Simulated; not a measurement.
Entries from a set of simulations; values are calculated unless marked as measured.

```
! title: Sc3InB (Pm-3m): from the cell to its phonons
! method: DFT PBEsol, scalar-relativistic, plane waves, PAW; PAW set soft_1
! program: unnamed code
! settings of one run: cutoff 420 eV, 8×8×8 k-mesh, 4×4×4 q-mesh, Methfessel-Paxton occupations, smearing width 0.2 eV, PAW set soft 1
! cost: 2 runs, 18 min in all on 4 threads of Arm Neoverse V2, shared host (the runs of this entry)
! notes: With no gap, or one that is small against the smearing, the frequencies hang on the k mesh and the smearing, most of all near Kohn anomalies. The phonon runs are without spin polarisation, although the cell has an odd electron count. The PAW files were made for PBE and serve the other functionals too. These are harmonic frequencies at zero temperature: anharmonic shifts, linewidths and thermal expansion are left out.
! space group (within 0.01 Å): Pm-3m
! volume per atom: 19.9 Å³
! electronic character: no gap on this mesh
! highest optical mode at the zone centre (no LO-TO term): 453 cm⁻¹
! lowest optical zone-centre mode: 116 cm⁻¹
! lowest mode on the q mesh (acoustic modes at Γ apart): 56.5 cm⁻¹
! highest frequency on the path or at a solved wavevector: 516 cm⁻¹
! zero-point energy per atom: 40.2 meV
! heat capacity at 300 K: 22.2 J/(mol atoms K)
! vibrational entropy at 300 K: 30.8 J/(mol atoms K)
! Debye temperature (second moment): 486 K
! imaginary modes on the 4×4×4 q mesh: none
CELL_PARAMETERS angstrom
4.63626 0.00000 0.00000
0.00000 4.63626 0.00000
0.00000 0.00000 4.63626
ATOMIC_POSITIONS crystal
Sc 0.00000 0.50000 0.50000
Sc 0.50000 0.00000 0.50000
Sc 0.50000 0.50000 0.00000
In 0.00000 0.00000 0.00000
B 0.50000 0.50000 0.50000
```

[Logs are printed without paths, hosts, clocks, repeated set-up lines and the standing remarks that a program may print on its own settings, such as how far it seeks lower states.]

[Hosts, paths, dates, database ids (printed as entryN), source tags and the programs' standing remarks are cut or masked in the printed files.]
